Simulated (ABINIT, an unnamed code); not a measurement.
# AlBiO3 (R3c): changed settings of a GW run in ABINIT, part 2 of 2

Aim: change inputs of a GW run on AlBiO3 (R3c) and see what moves.

ABINIT 10.8.3; LDA and many-body steps on it, plane waves. Known limits of the many-body steps: not at the basis limit; no spin-orbit coupling; coarse k mesh.

So far. Step 2 (Screening, 2×2×2 mesh, 119 bands, screening to 114.3 eV): Local fields lower ε∞ by 10 %. On a Γ-centred mesh this coarse the value itself is usually too large, while a short band sum pulls it down. Step 3 (Base): The gap on the mesh goes from 2.98 eV to 3.94 eV, a correction of +0.96 eV.

### Step 5. Exchange cutoff of one hartree

Level of this step: G0W0 on LDA, plane waves, norm-conserving pseudopotentials (ABINIT).

Contents of run.abi:

```
acell 3*1.0 Angstrom
rprim 
  2.707567034593 1.563214556293 4.476274562592
  -2.707567034593 1.563214556293 4.476274562592
  0.000000000000 -3.126429112520 4.476274562616
ntypat 3
znucl 13 83 8
natom 10
typat 1 1 2 2 3 3 3 3 3 3
xred 
  0.278610000000 0.278610000000 0.278610000000
  0.778610000000 0.778610000000 0.778610000000
  0.005585000000 0.005585000000 0.005585000000
  0.505585000000 0.505585000000 0.505585000000
  0.549875000000 0.084381000000 0.985051000000
  0.049875000000 0.485051000000 0.584381000000
  0.985051000000 0.549875000000 0.084381000000
  0.485051000000 0.584381000000 0.049875000000
  0.584381000000 0.049875000000 0.485051000000
  0.084381000000 0.985051000000 0.549875000000
pp_dirpath "pseudos"
pseudos "Al.upf, Bi.upf, O.upf"
ecut 42
ngkpt 2 2 2
nshiftk 1
shiftk 0 0 0
kptopt 1
chksymbreak 0
istwfk *1
occopt 1
irdwfk 1
optdriver 4
nband 119
gwcalctyp 0
ecutsigx 1
symsigma 1
nkptgw 2
kptgw 
  0.5000000000 0.5000000000 0.0000000000
  0.0000000000 0.0000000000 0.0000000000
bdgw 
  43 46
  42 46
ecuteps 4.2
irdscr 1
ppmodel 1
indata_prefix "in"
outdata_prefix "out"
tmpdata_prefix "tmp"
```

Launch:

```console
$ OMP_NUM_THREADS=1 mpirun -n 4 abinit run.abi > log
```

Log:

```text
.Version 10.8.3 of ABINIT. v10.8.2 released Aug 2026.

 Symmetries : space group R3 c (#161); Bravais hR (rhombohedral)
[... echo of the input left out ...]
== DATASET  1 ==================================================================
-   mpi_nproc: 4, omp_nthreads: 1 (-1 if OMP is not activated)

--- !DatasetInfo
iteration_state: {dtset: 1, }
dimensions: {natom: 10, nkpt: 4, mband: 119, nsppol: 1, nspinor: 1, nspden: 1, mpw: 9984, }
cutoff_energies: {ecut:  42.0, pawecutdg:  -1.0, }
electrons: {nelect:   8.80000000E+01, charge:   0.00000000E+00, occopt:   1.00000000E+00, tsmear:   1.00000000E-02, }

 SIGMA: Calculation of the GW corrections

 Based on a program developped by R.W. Godby, V. Olevano, G. Onida, and L. Reining.
 Incorporated in ABINIT by V. Olevano, G.-M. Rignanese, and M. Torrent.
.Using double precision arithmetic ; gwpc =  8

[... cell and pseudopotentials left out ...]
--------------------------------------------------------------------------------

 ==== K-mesh for the wavefunctions ====
 Number of points in the irreducible wedge :     4
[... list of points left out ...]
 Together with  6 symmetry operations and time-reversal symmetry
 yields     8 points in the full Brillouin Zone.

 ==== Q-mesh for screening function ====
 Number of points in the irreducible wedge :     4
[... list of points left out ...]
 Together with  6 symmetry operations and time-reversal symmetry
 yields     8 points in the full Brillouin Zone.

 vcoul_init : cutoff-mode = AUXILIARY_FUNCTION
 q-points for optical limit:   1
     1)      0.000010    0.000020    0.000030
 setmesh: FFT mesh size selected  =    36x   36x   36
          total number of points  =        46656

 Number of electrons calculated from density =   88.0000; Expected =   88.0000
[...]
number of omega for Sigma on real axis              0
 max omega for Sigma on real axis  [eV]           0.00
 zcut for avoiding poles [eV]                     0.10

 EPSILON^-1 parameters (SCR file):
 dimension of the eps^-1 matrix on file            331
 dimension of the eps^-1 matrix used                27
 number of plane-waves for wavefunctions          9913
 number of bands                                   119
 number of q-points in IBZ                           4
 number of frequencies                               2
 number of real frequencies                          1
 number of imag frequencies                          1

 matrix elements of self-energy operator (all in [eV])

 Perturbative Calculation

--- !SelfEnergy_ee
iteration_state: {dtset: 1, }
kpoint     : [   0.500,    0.500,    0.000, ]
spin       : 1
KS_gap     :    2.979
QP_gap     :    1.327
Delta_QP_KS:   -1.653
data: !SigmaeeData |
     Band     E0 <VxcDFT>   SigX SigC(E0)      Z dSigC/dE  Sig(E)    E-E0       E
       43   7.073 -19.255 -14.402   3.688   0.841  -0.188 -12.068   7.187  14.260
       44   7.675 -19.286 -13.601   3.165   0.847  -0.181 -11.790   7.496  15.171
       45  10.654 -14.413  -4.855  -2.752   0.859  -0.165  -8.569   5.844  16.498
[...]
--- !SelfEnergy_ee
iteration_state: {dtset: 1, }
kpoint     : [   0.000,    0.000,    0.000, ]
spin       : 1
KS_gap     :    6.254
QP_gap     :    5.653
Delta_QP_KS:   -0.602
data: !SigmaeeData |
     Band     E0 <VxcDFT>   SigX SigC(E0)      Z dSigC/dE  Sig(E)    E-E0       E
[...]
45  13.812 -15.512  -4.379  -3.146   0.854  -0.171  -8.690   6.822  20.634
       46  13.812 -15.512  -4.379  -3.146   0.854  -0.171  -8.690   6.822  20.634

== END DATASET(S) ==============================================================
================================================================================

 -outvars: echo values of variables after computation  --------
           etotal      0.0000000000E+00
            nband         119
             nkpt           4
          spgroup         161
 [... the other variables as echoed above ...]

 Calculation completed.
```

The run ended normally, though the input holds a fault or crude settings.

The fault put into this input: exchange cutoff of one hartree. It printed a gap of 1.33 eV, an artefact of the input.

### Step 6. Side by side

```csv
run,mesh,bands,screening cutoff (eV),DFT gap (eV),gap on the mesh (eV),direct (eV),ε∞ used
base,2×2×2,119,114.3,2.979,3.944,3.944,7.61
fewer bands in the self-energy,2×2×2,50,114.3,2.979,4.331,4.331,7.61
```

### Step 7. Outcome

| Quantity | Value |
| --- | --- |
| base | 3.944 eV |
| fewer bands in the self-energy | 4.331 eV |
| known limits | not at the basis limit; no spin-orbit coupling; coarse k mesh |

In words: Fewer bands in the self-energy: +0.387 eV against base (keys changed: nband). Bands and cutoff are finite, so the gap is not at the basis limit. The miss can reach some tenths of an eV and take either sign; the mesh is an error of its own. In the G0W0 runs levels were corrected at 2 k points alone, so a gap called «on the mesh» is the least over those, and an edge elsewhere would be missed. A denser mesh or path gives a starting gap of 2.83 eV: the GW mesh misses a band edge, so its gaps are not the fundamental one. The 2×2×2 mesh is coarse for this cell, which bears on the long-range parts of exchange and screening. Where an edge is built on 6p states of lead, bismuth or thallium, scalar-relativistic gaps usually stand too wide, by a few tenths to over one eV. The many-body steps are scalar-relativistic: spin-orbit coupling is not in them.

[Paths, hosts, dates, memory and timing lines, banners, echoed tables and standing remarks are left out of the program output.]

[Logs are printed without paths, hosts, clocks, repeated set-up lines and the standing remarks that a program may print on its own settings, such as how far it seeks lower states.]

[Runs of the session that timed out or met a known fault of the program may be left out.]

[Hosts, paths, dates, database ids (printed as entryN), source tags and the programs' standing remarks are cut or masked in the printed files.]

[G0W0 gaps are taken among the corrected bands and points alone; a level outside them can change the order at an edge.]

[Where the unnamed code stands beside ABINIT at settings called matched, ABINIT's density can come from a denser mesh and the files from another edition; pairs whose starting gaps differed by over 0.03 eV were left out, so agreement reads better than it is.]
